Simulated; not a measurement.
**Charge state −1 of V_Mg-Te_S in MgSc2S4 (Fd-3m)**

Wanted: the geometry of V_Mg-Te_S at charge −1 in MgSc2S4 (Fd-3m), and the states that it brings. We take a cell of 56 host atoms with 1 site emptied and Te put on another atom's site.

Method: plane-wave PAW DFT, PBEsol and LDA; relaxation and single points of a defect supercell at fixed charge in a uniform background.

## Step 1: Starting point

The cell holds 55 atoms: 7 Mg, 16 Sc, 31 S and 1 Te. Its edges and angles: a = 10.581 Å, b = 10.581 Å, c = 10.581 Å, α = 90.0°, β = 90.0°, γ = 90.0°. It derives from MgSc2S4 (space group Fd-3m). Nearest the centre at fractional (0.317, 0.683, 0.683): Te25 at 1.22 Å, S53 at 3.07 Å, S41 at 3.07 Å, S37 at 3.07 Å, Sc17 at 3.38 Å, Sc11 at 3.38 Å, Sc12 at 3.38 Å, S29 at 3.91 Å. The cell carries charge −1.

Known beforehand: the electronic dielectric constant, 6.61, and the static one, 15.67, from a response run on this crystal (DFPT, PBEsol) at that run's own cell.

The cell's shortest repeat is 10.6 Å.

The run is spin-polarised, with the moment locked to 1 μB.

## Step 2: Relaxation, PBEsol

Random displacements of about 0.05 Å break the site symmetry at the start, so that the relaxation can reach a distorted minimum if there is one. Forces are taken at one point at (¼, ¼, ¼). The cell holds 1 electron more than the neutral one, with a uniform background that keeps it neutral on the whole. The electron count is odd, so at least one spin is unpaired; this run locks the moment at 1 μB.

qm1_M1.relax/input.yaml

```yaml
crystal:
  lattice:
    - [10.58071308, 0.0, 0.0]
    - [0.0, 10.58071308, 0.0]
    - [0.0, 0.0, 10.58071308]
  atoms:
    - { symbol: Mg, position: [0.0, 0.0, 0.0] }
    - { symbol: Mg, position: [0.0, 0.5, 0.5] }
    - { symbol: Mg, position: [0.5, 0.0, 0.5] }
    - { symbol: Mg, position: [0.5, 0.5, 0.0] }
    - { symbol: Mg, position: [0.25, 0.25, 0.25] }
    - { symbol: Mg, position: [0.75, 0.25, 0.75] }
    - { symbol: Mg, position: [0.75, 0.75, 0.25] }
    - { symbol: Sc, position: [0.125, 0.125, 0.625] }
    - { symbol: Sc, position: [0.125, 0.625, 0.125] }
    - { symbol: Sc, position: [0.625, 0.125, 0.125] }
    - { symbol: Sc, position: [0.625, 0.625, 0.625] }
    - { symbol: Sc, position: [0.375, 0.375, 0.625] }
    - { symbol: Sc, position: [0.375, 0.875, 0.125] }
    - { symbol: Sc, position: [0.875, 0.375, 0.125] }
    - { symbol: Sc, position: [0.875, 0.875, 0.625] }
    - { symbol: Sc, position: [0.375, 0.125, 0.875] }
    - { symbol: Sc, position: [0.375, 0.625, 0.375] }
    - { symbol: Sc, position: [0.875, 0.125, 0.375] }
    - { symbol: Sc, position: [0.875, 0.625, 0.875] }
    - { symbol: Sc, position: [0.125, 0.375, 0.875] }
    - { symbol: Sc, position: [0.125, 0.875, 0.375] }
    - { symbol: Sc, position: [0.625, 0.375, 0.375] }
    - { symbol: Sc, position: [0.625, 0.875, 0.875] }
    - { symbol: S, position: [0.38308278, 0.11691722, 0.11691722] }
    - { symbol: Te, position: [0.38308278, 0.61691722, 0.61691722] }
    - { symbol: S, position: [0.88308278, 0.11691722, 0.61691722] }
    - { symbol: S, position: [0.88308278, 0.61691722, 0.11691722] }
    - { symbol: S, position: [0.36691722, 0.36691722, 0.86691722] }
    - { symbol: S, position: [0.36691722, 0.86691722, 0.36691722] }
    - { symbol: S, position: [0.86691722, 0.36691722, 0.36691722] }
    - { symbol: S, position: [0.86691722, 0.86691722, 0.86691722] }
    - { symbol: S, position: [0.36691722, 0.13308278, 0.63308278] }
    - { symbol: S, position: [0.36691722, 0.63308278, 0.13308278] }
    - { symbol: S, position: [0.86691722, 0.13308278, 0.13308278] }
    - { symbol: S, position: [0.86691722, 0.63308278, 0.63308278] }
    - { symbol: S, position: [0.11691722, 0.11691722, 0.38308278] }
    - { symbol: S, position: [0.11691722, 0.61691722, 0.88308278] }
    - { symbol: S, position: [0.61691722, 0.11691722, 0.88308278] }
    - { symbol: S, position: [0.61691722, 0.61691722, 0.38308278] }
    - { symbol: S, position: [0.38308278, 0.38308278, 0.38308278] }
    - { symbol: S, position: [0.38308278, 0.88308278, 0.88308278] }
    - { symbol: S, position: [0.88308278, 0.38308278, 0.88308278] }
    - { symbol: S, position: [0.88308278, 0.88308278, 0.38308278] }
    - { symbol: S, position: [0.13308278, 0.36691722, 0.63308278] }
    - { symbol: S, position: [0.13308278, 0.86691722, 0.13308278] }
    - { symbol: S, position: [0.63308278, 0.36691722, 0.13308278] }
    - { symbol: S, position: [0.63308278, 0.86691722, 0.63308278] }
    - { symbol: S, position: [0.13308278, 0.13308278, 0.86691722] }
    - { symbol: S, position: [0.13308278, 0.63308278, 0.36691722] }
    - { symbol: S, position: [0.63308278, 0.13308278, 0.36691722] }
    - { symbol: S, position: [0.63308278, 0.63308278, 0.86691722] }
    - { symbol: S, position: [0.11691722, 0.38308278, 0.11691722] }
    - { symbol: S, position: [0.11691722, 0.88308278, 0.61691722] }
    - { symbol: S, position: [0.61691722, 0.38308278, 0.61691722] }
    - { symbol: S, position: [0.61691722, 0.88308278, 0.11691722] }
  host:
    repeats: [1, 1, 1]
    atoms:
      - { symbol: Mg, position: [0.0, 0.0, 0.0] }
      - { symbol: Mg, position: [0.0, 0.5, 0.5] }
      # ... 54 more atoms of the perfect host
total_charge: -1
basis:
  ecutwfc: 420
  xc_grid: 2
hamiltonian:
  xc: pbesol
kpoints:
  mp_grid: { grid: [1, 1, 1], shift: [0.25, 0.25, 0.25] }
magnetization:
  spin_polarized: true
  initial_magnetization: 1
  spin_locking: { lock_magnetization: hard }
scf:
  occupations: { method: fixed }
  max_iter: 80
output:
  forces: true
  charged_corrections:
    epsilon: 6.61
    static_epsilon: 15.67
    defect_position: [0.316541, 0.683459, 0.683459]
relax:
  f_tol: 0.02
  max_steps: 80
  random_displacement: { amplitude: 0.05, seed: 4464 }
checkpoint:
  write: "../qm1_M1.relax.run"
  compress: false
  write_wavefunctions: true
  write_every: 100000
```

Command:

```sh
dft run input.yaml --threads 4 --pin off --max-ram 14131MiB --backend cpu --events-out ev --progress --plain --runs-dir out
```

Numbers of over 12 decimals in the logs are rounded to 6 here.

Output:

```text
[... repeated set-up lines and file paths are left out, and long positions are rounded to six places ...]
Engine: dft, x86_64-unknown-linux-gnu
Pseudopotentials: kind: paw
Pseudopotential: Mg, paw, valence charge 10, recommended cutoff 420 eV (normal), Mg.paw
Pseudopotential: Sc, paw, valence charge 11, recommended cutoff 420 eV (normal), Sc.paw
Pseudopotential: S, paw, valence charge 6, recommended cutoff 420 eV (normal), S.paw
Pseudopotential: Te, paw, valence charge 16, recommended cutoff 420 eV (normal), Te.paw
Functional definition: PBEsol
  exchange = pbesol_x
  correlation = pbesol_c
Crystal: 55 atoms, lattice volume = 1184.527 Å³
Basis set: ecut = 420 eV, 23031 PW (Γ), exchange–correlation on 144×144×144 points (8 copies of the dense FFT grid, shifted against one another)
Bands: 280, of which v1, the nominal top of the filled ones, is band 225 counted from 1 (224 counted from 0)
Symmetry: 1 space group operations
k-points: 1
Non-local potential: Mg, projectors of the file, l = 0: 3, l = 1: 2, l = 2: 1
Non-local potential: Sc, projectors of the file, l = 0: 3, l = 1: 2, l = 2: 3, l = 3: 1
Non-local potential: S, projectors of the file, l = 0: 2, l = 1: 2, l = 2: 2
Non-local potential: Te, projectors of the file, l = 0: 2, l = 1: 2, l = 2: 2, l = 3: 2
PAW form: soft (Blöchl's): semilocal exchange-correlation on the pseudo side does not see the compensation charge
PAW frozen core: Mg, regenerated for the run's functional, and the local potential with it (the file was generated under x = pbe(κ = 0.804, μ = 0.219515), c = pbe(β = 0.066725))
PAW frozen core: Sc, regenerated for the run's functional, and the local potential with it (the file was generated under x = pbe(κ = 0.804, μ = 0.219515), c = pbe(β = 0.066725))
PAW frozen core: S, regenerated for the run's functional, and the local potential with it (the file was generated under x = pbe(κ = 0.804, μ = 0.219515), c = pbe(β = 0.066725))
PAW frozen core: Te, regenerated for the run's functional, and the local potential with it (the file was generated under x = pbe(κ = 0.804, μ = 0.219515), c = pbe(β = 0.066725))
PAW one-centre angular grid: Mg, 110 points (default); XC on 64 Gauss nodes
PAW one-centre angular grid: Sc, 590 points (default); XC on 64 Gauss nodes
PAW one-centre angular grid: S, 110 points (default); XC on 64 Gauss nodes
PAW one-centre angular grid: Te, 590 points (default); XC on 64 Gauss nodes
Initial density: superposition of atomic densities (chi_scale 0.1, normalization cell, long waves kept (reshape's long-wave potential 0.13 eV rms))
Starting moments: Σ|m| = 1 μB on 55 of 55 sites
Initial wavefunctions: pseudopotential atomic-orbital guess
Functional: x = pbesol(κ = 0.804, μ = 0.123457), c = pbesol(β = 0.046)
SCF iter   1: F=—  HF=-81596.370214 eV  |F-HF|=—  |Δ(HF+E_count)|=         —  Δρ=1.95e-2 (↑1.84e-2 ↓1.95e-2)  dr2=4.35e1  dr2_m=4.30e-2  M=1.000 μB ∫|m|=1.011 μB  β_m=0.30  ethr=3.10e-3  ⟨swp⟩=4.0  Hψ=1668  notcnv=0  defer=104
preconditioner: auto → Resta (q_TF=auto, 2.321 Å⁻¹)  ε∞=7.0  [insulator: Δε(μ)=0.092 eV  Ē_g=7.030 eV  n_scr=250 (ndim 8)  ℏωp=17.2 eV  f_vac=0.002  ε∞_Penn≈7.0]
spin=Collinear: Resta preconditioning applied to the charge; magnetization (m = ρ↑ − ρ↓) channel mixes plain (no charge-response kernel on spin).
SCF iter   2: F=—  HF=-81591.107971 eV  |F-HF|=—  |Δ(HF+E_count)|=    5.26e0  Δρ=1.23e-2 (↑1.20e-2 ↓1.23e-2)  dr2=1.59e1  dr2_m=1.42e-2  M=1.000 μB ∫|m|=1.019 μB  β_m=0.50  ethr=3.10e-3  ⟨swp⟩=2.0  Hψ=673  notcnv=0  defer=104
SCF iter   3: F=—  HF=-81588.240557 eV  |F-HF|=—  |Δ(HF+E_count)|=    2.87e0  Δρ=4.99e-3 (↑4.49e-3 ↓4.99e-3)  dr2=2.04e0  dr2_m=1.07e-2  M=1.000 μB ∫|m|=1.052 μB  β_m=0.57  ethr=3.10e-3  ⟨swp⟩=3.0  Hψ=660  notcnv=0  defer=104
SCF iter   4: F=—  HF=-81588.027748 eV  |F-HF|=—  |Δ(HF+E_count)|=   2.13e-1  Δρ=2.35e-3 (↑1.69e-3 ↓2.35e-3)  dr2=2.92e-1  dr2_m=6.71e-3  M=1.000 μB ∫|m|=1.077 μB  β_m=0.63  ethr=4.53e-4  ⟨swp⟩=3.0  Hψ=665  notcnv=0  defer=106
SCF iter   5: F=—  HF=-81588.039082 eV  |F-HF|=—  |Δ(HF+E_count)|=   1.13e-2  Δρ=9.81e-4 (↑8.20e-4 ↓9.81e-4)  dr2=5.93e-2  dr2_m=6.33e-4  M=1.000 μB ∫|m|=1.079 μB  β_m=0.70  ethr=6.49e-5  ⟨swp⟩=2.5  Hψ=731  notcnv=0  defer=107
SCF iter   6: F=—  HF=-81588.058593 eV  |F-HF|=—  |Δ(HF+E_count)|=   1.95e-2  Δρ=3.60e-4 (↑3.29e-4 ↓3.60e-4)  dr2=7.39e-3  dr2_m=5.61e-5  M=1.000 μB ∫|m|=1.083 μB  β_m=0.80  ethr=1.32e-5  ⟨swp⟩=2.0  Hψ=734  notcnv=0  defer=107
SCF iter   7: F=—  HF=-81588.066409 eV  |F-HF|=—  |Δ(HF+E_count)|=   7.82e-3  Δρ=1.77e-4 (↑1.34e-4 ↓1.77e-4)  dr2=1.60e-3  dr2_m=3.13e-5  M=1.000 μB ∫|m|=1.084 μB  β_m=0.87  ethr=1.65e-6  ⟨swp⟩=2.0  Hψ=718  notcnv=0  defer=107
SCF iter   8: F=—  HF=-81588.067821 eV  |F-HF|=—  |Δ(HF+E_count)|=   1.41e-3  Δρ=4.89e-5 (↑4.88e-5 ↓4.89e-5)  dr2=1.93e-4  dr2_m=4.09e-7  M=1.000 μB ∫|m|=1.084 μB  β_m=0.86  ethr=3.56e-7  ⟨swp⟩=2.0  Hψ=662  notcnv=0  defer=107
SCF iter   9: F=—  HF=-81588.067924 eV  |F-HF|=—  |Δ(HF+E_count)|=   1.03e-4  Δρ=1.89e-5 (↑1.64e-5 ↓1.89e-5)  dr2=2.32e-5  dr2_m=2.23e-7  M=1.000 μB ∫|m|=1.084 μB  β_m=0.91  ethr=4.29e-8  ⟨swp⟩=2.0  Hψ=915  notcnv=0  defer=107
SCF iter  10: F=-81588.067941 eV  HF=-81588.067940 eV  |F-HF|=4.10e-7  |Δ(HF+E_count)|=   1.61e-5  Δρ=6.68e-6 (↑5.43e-6 ↓6.68e-6)  dr2=2.25e-6  dr2_m=4.30e-8  M=1.000 μB ∫|m|=1.084 μB  ethr=2.23e-9  ⟨swp⟩=4.0  Hψ=1493  notcnv=0
SCF 1 converged in 10 iterations: F = -81588.067941 eV  dr2 = 2.25e-6
  greatest PAW one-centre occupation: 1.000 electrons in one spin orbital (limit 2), on the Mg atom at site 2 (counted from 0), in its partial waves of l = 0
relax step   1: F+E_penalty+E_count = -81588.06794085 eV  Δ(F+E_penalty+E_count) = +0.000e0 eV  max|allowed force component| = 2.524e0 eV/Å  Δτ_max = 0.0000 Å  (10 SCF iters, dr2 threshold 1.00e-5 eV, accepted)
[... the SCF cycles and remarks between the steps are left out from here to the last step ...]
relax step   2: F+E_penalty+E_count = -81589.24753795 eV  Δ(F+E_penalty+E_count) = -1.180e0 eV  max|allowed force component| = 8.413e-1 eV/Å  Δτ_max = 0.1949 Å  (7 SCF iters, dr2 threshold 1.00e-4 eV, accepted)
relax step   3: F+E_penalty+E_count = -81589.65528159 eV  Δ(F+E_penalty+E_count) = -4.077e-1 eV  max|allowed force component| = 2.776e-1 eV/Å  Δτ_max = 0.2000 Å  (6 SCF iters, dr2 threshold 4.42e-5 eV, accepted)
relax step   4: F+E_penalty+E_count = -81589.68222456 eV  Δ(F+E_penalty+E_count) = -2.694e-2 eV  max|allowed force component| = 2.191e-1 eV/Å  Δτ_max = 0.1126 Å  (13 SCF iters, dr2 threshold 8.39e-6 eV, accepted)
relax step   5: F+E_penalty+E_count = -81589.72641484 eV  Δ(F+E_penalty+E_count) = -4.419e-2 eV  max|allowed force component| = 1.836e-1 eV/Å  Δτ_max = 0.0716 Å  (8 SCF iters, dr2 threshold 5.23e-6 eV, accepted)
relax step   6: F+E_penalty+E_count = -81589.74294779 eV  Δ(F+E_penalty+E_count) = -1.653e-2 eV  max|allowed force component| = 1.307e-1 eV/Å  Δτ_max = 0.0537 Å  (7 SCF iters, dr2 threshold 2.10e-5 eV, accepted)
relax step   7: F+E_penalty+E_count = -81589.73925497 eV  Δ(F+E_penalty+E_count) = +3.693e-3 eV  max|allowed force component| = 1.728e-1 eV/Å  Δτ_max = 0.0915 Å  (6 SCF iters, dr2 threshold 8.66e-6 eV, rejected (line search))
relax step   8: F+E_penalty+E_count = -81589.75419966 eV  Δ(F+E_penalty+E_count) = -1.125e-2 eV  max|allowed force component| = 2.727e-2 eV/Å  Δτ_max = 0.0354 Å  (8 SCF iters, accepted)
SCF iter   1: F=—  HF=-81589.754609 eV  |F-HF|=—  |Δ(HF+E_count)|=         —  Δρ=3.69e-4 (↑1.79e-4 ↓3.69e-4)  dr2=3.22e-3  dr2_m=2.76e-4  M=1.000 μB ∫|m|=1.084 μB  β_m=0.30  ethr=2.83e-6  ⟨swp⟩=5.0  Hψ=1034  notcnv=0  defer=107
SCF iter   2: F=—  HF=-81589.754441 eV  |F-HF|=—  |Δ(HF+E_count)|=   1.67e-4  Δρ=2.57e-4 (↑1.29e-4 ↓2.57e-4)  dr2=1.49e-3  dr2_m=1.36e-4  M=1.000 μB ∫|m|=1.084 μB  β_m=0.63  ethr=7.18e-7  ⟨swp⟩=1.5  Hψ=697  notcnv=0  defer=106
SCF iter   3: F=—  HF=-81589.754357 eV  |F-HF|=—  |Δ(HF+E_count)|=   8.39e-5  Δρ=3.68e-5 (↑2.19e-5 ↓3.68e-5)  dr2=4.33e-5  dr2_m=3.32e-6  M=1.000 μB ∫|m|=1.084 μB  β_m=0.73  ethr=3.33e-7  ⟨swp⟩=2.5  Hψ=822  notcnv=0  defer=98
SCF iter   4: F=—  HF=-81589.755293 eV  |F-HF|=—  |Δ(HF+E_count)|=   9.35e-4  Δρ=8.23e-6 (↑8.23e-6 ↓7.94e-6)  dr2=3.91e-6  dr2_m=2.77e-8  M=1.000 μB ∫|m|=1.084 μB  β_m=0.80  ethr=9.64e-9  ⟨swp⟩=2.5  Hψ=918  notcnv=0  defer=98
SCF iter   5: F=—  HF=-81589.755293 eV  |F-HF|=—  |Δ(HF+E_count)|=   1.90e-7  Δρ=3.54e-6 (↑3.03e-6 ↓3.54e-6)  dr2=7.13e-7  dr2_m=7.29e-9  M=1.000 μB ∫|m|=1.084 μB  β_m=0.84  ethr=8.71e-10  ⟨swp⟩=2.0  Hψ=785  notcnv=0  defer=98
iter 6 did not close the SCF: its close was put off for a magnetic moment that had not settled (scf_convergence_deferred on its scf_iter line)
SCF iter   6: F=-81589.755293 eV  HF=-81589.755293 eV  |F-HF|=9.31e-10  |Δ(HF+E_count)|=   6.69e-8  Δρ=1.45e-6 (↑9.54e-7 ↓1.45e-6)  dr2=8.12e-8  dr2_m=4.03e-9  M=1.000 μB ∫|m|=1.084 μB  β_m=0.90  ethr=2.23e-11  ⟨swp⟩=3.0  Hψ=1867  notcnv=0
iter 7 did not close the SCF: its close was put off for a magnetic moment that had not settled (scf_convergence_deferred on its scf_iter line)
SCF iter   7: F=-81589.755293 eV  HF=-81589.755293 eV  |F-HF|=1.53e-9  |Δ(HF+E_count)|=   3.14e-8  Δρ=7.87e-7 (↑3.14e-7 ↓7.87e-7)  dr2=1.68e-8  dr2_m=1.68e-9  M=1.000 μB ∫|m|=1.084 μB  β_m=0.95  ethr=1.81e-11  ⟨swp⟩=2.0  Hψ=1515  notcnv=0
SCF iter   8: F=-81589.755293 eV  HF=-81589.755293 eV  |F-HF|=4.22e-10  |Δ(HF+E_count)|=   5.34e-9  Δρ=1.60e-7 (↑1.33e-7 ↓1.60e-7)  dr2=1.62e-9  dr2_m=2.83e-11  M=1.000 μB ∫|m|=1.084 μB  ethr=3.74e-12  ⟨swp⟩=1.0  Hψ=1488  notcnv=0
SCF 9 converged in 8 iterations: F = -81589.755293 eV  dr2 = 1.62e-9
relax step   9: F+E_penalty+E_count = -81589.75529298 eV  Δ(F+E_penalty+E_count) = -1.093e-3 eV  max|allowed force component| = 1.934e-2 eV/Å  Δτ_max = 0.0102 Å  (8 SCF iters, accepted)
NSCF: frozen V_eff on 1 k-points
the band table was solved once a step of the walk had ended and its energy, with any forces and stress, was formed, with the checks that follow a solve (2417 applications of the Hamiltonian). They found nothing against the state; [...]
SCF converged after 8 iterations
Stability checked in part: among states of this total moment the steps that led to this state did not find it unstable. No probe was made; neither looks for a lower state of another moment (fixed_total_moment; see scf.lower_state_search)
Magnetization: 1.0000 μB (225.0000 up, 224.0000 down)
Absolute magnetization: 1.0907 μB (∫|ρ↑−ρ↓|, with the PAW one-centre terms)
Spin contamination: 0.0019 ħ² per cell (⟨S²⟩ above its minimum at these occupations)
Per-site moments (μB) at R_I (Å): [(0.000575915, 1.002865), (0.000507018, 1.001764), (-1.0497392808108153e-5, 0.999832), [... 52 left out ...]
Free energy (F): -81589.755293 eV
Harris-Foulkes:  -81589.755293 eV  (|F-HF|=4.22e-10)
Internal energy: -81589.755293 eV  (E = F + TS)
E sigma→0 (E₀):  -81589.755293 eV
Fermi energy:    6.168654 (↑ 6.100175, ↓ 6.168654) eV
--- Per-component energies (eV) ---
  E_band       = -5753.717217
  E_kinetic    = 8250.708670
  E_local      = -33353.700790  (includes V_loc(G=0)·N_el)
  E_nonlocal   = 2547.573943
  E_hartree    = 12272.407917
  E_xc         = -5002.996584
  E_vxc        = -5189.553770  (∫ρ·V_xc dr)
  E_paw        = -39561.803306  (= ΣΔE_a)
  E_vpaw       = -2553.559239  (= ΣTr[D̂ρ^β])
  E_aug_tail   = 0.000009  (compensation charges beyond the density's cutoff)
  E_ewald      = -26746.716832
  E_core_change = 4.771680  (= ΣΔE_core)
  E_smearing   = -0.000000  (= −TS)
  E_closure    = 0.000000  (closes the sum)
  E_deformation_potential = -13.486126  (in the stress; not in F)
  Σ components = -81589.755293   (vs F -81589.755293, Δ=0.00e0)
--- Forces (eV/Å), atoms counted from 1 ---
  atom   1  Mg     0.00222934    -0.00095477    -0.00303473
  atom   2  Mg     0.00412863     0.00663693     0.00024235
  [... 8 atoms left out ...]
  atom  11  Sc     0.00132553     0.01934445    -0.00223140
  atom  12  Sc    -0.01328664    -0.00987187     0.00571818
  [... 4 atoms left out ...]
  atom  17  Sc     0.00147592     0.00873592     0.00371415
  [... 7 atoms left out ...]
  atom  25  Te     0.00308767    -0.00523671    -0.01030648
  [... 3 atoms left out ...]
  atom  29  S     -0.00127760     0.00938159    -0.01558047
  [... 7 atoms left out ...]
  atom  37  S     -0.00838960     0.00112139     0.00289534
  [... 3 atoms left out ...]
  atom  41  S      0.00358518    -0.00240668    -0.00844044
  [... 2 atoms left out ...]
  atom  44  S     -0.00228940    -0.00198578    -0.00095932
  [... 2 atoms left out ...]
  atom  47  S      0.01457355    -0.00229436    -0.00047584
  [... 5 atoms left out ...]
  atom  53  S      0.01421982    -0.01555009     0.00521020
  [... 2 atoms left out ...]
  max |Σ_I F_I| component: 1.39e-5 eV/Å
--- Charged-cell corrections in eV (Makov–Payne, q = -1.000 e, ε = 15.670) ---
  F (periodic)     = -81589.755293  (uncorrected; the corrections below are reported, never added to it)
  E_corr1          = +0.123209  (monopole, q²α_M/2εL)
  F Makov-Payne    = -81589.632084  (F + E_corr1; no measured alignment; for a localised charge, not one spread in a band: unchecked)
  no potential alignment in this run, which stands beside a crystal: run the host's input off dft write-host-input, and read the two finished runs by dft place-levels (neither reads a slab, a wire or a sheet, whose cell leaves a vacuum)
--- Band table (eV) ---
  k-point 0 ↑: bands = ["-68.5350", "-68.5324", "-68.5285", "-68.5203", [... 272 left out ...] "10.0380", "10.0443", "10.0868", "10.1195"]
  k-point 0 ↓: bands = ["-68.5351", "-68.5325", "-68.5282", "-68.5201", [... 272 left out ...] "10.0412", "10.0474", "10.0905", "10.1318"]
--- Relaxed structure (9 steps of the walk, 8 accepted, 0 SCFs on fresh bases) ---
  F+E_penalty+E_count = -81589.75529298 eV   max|allowed force component| = 1.934e-2 eV/Å
  atoms:
    - { symbol: Mg, position: [0.002903, -0.001874, -0.001740] }
    - { symbol: Mg, position: [0.004046, 0.500244, 0.500701] }
    [... 8 atoms left out ...]
    - { symbol: Sc, position: [0.630303, 0.625184, 0.627087] }
    - { symbol: Sc, position: [0.372659, 0.366974, 0.621799] }
    [... 4 atoms left out ...]
    - { symbol: Sc, position: [0.371694, 0.621109, 0.367130] }
    [... 7 atoms left out ...]
    - { symbol: Te, position: [0.356678, 0.644670, 0.645174] }
    [... 3 atoms left out ...]
    - { symbol: S, position: [0.366655, 0.862151, 0.369227] }
    [... 7 atoms left out ...]
    - { symbol: S, position: [0.117587, 0.615960, 0.882161] }
    [... 3 atoms left out ...]
    - { symbol: S, position: [0.383262, 0.884708, 0.885560] }
    [... 2 atoms left out ...]
    - { symbol: S, position: [0.132040, 0.361617, 0.631395] }
    [... 2 atoms left out ...]
    - { symbol: S, position: [0.636260, 0.866964, 0.633663] }
    [... 5 atoms left out ...]
    - { symbol: S, position: [0.116117, 0.882753, 0.616244] }
    [... 2 atoms left out ...]
```

It took 10 min on 4 threads of AMD EPYC 7571, shared host; peak memory 3.6 GiB.

(Continued in part 2 of 2.)

[Logs are printed without paths, hosts, clocks, repeated set-up lines and the standing remarks that a program may print on its own settings, such as how far it seeks lower states.]

[Hosts, paths, dates, database ids (printed as entryN), source tags and the programs' standing remarks are cut or masked in the printed files.]

[A defect's name tells the site on which it was built; relaxed atoms can leave that site.]

[For some hosts the program warned that the k-mesh of the response run may be too coarse for force constants and the static dielectric constant; such warnings are not shown here.]
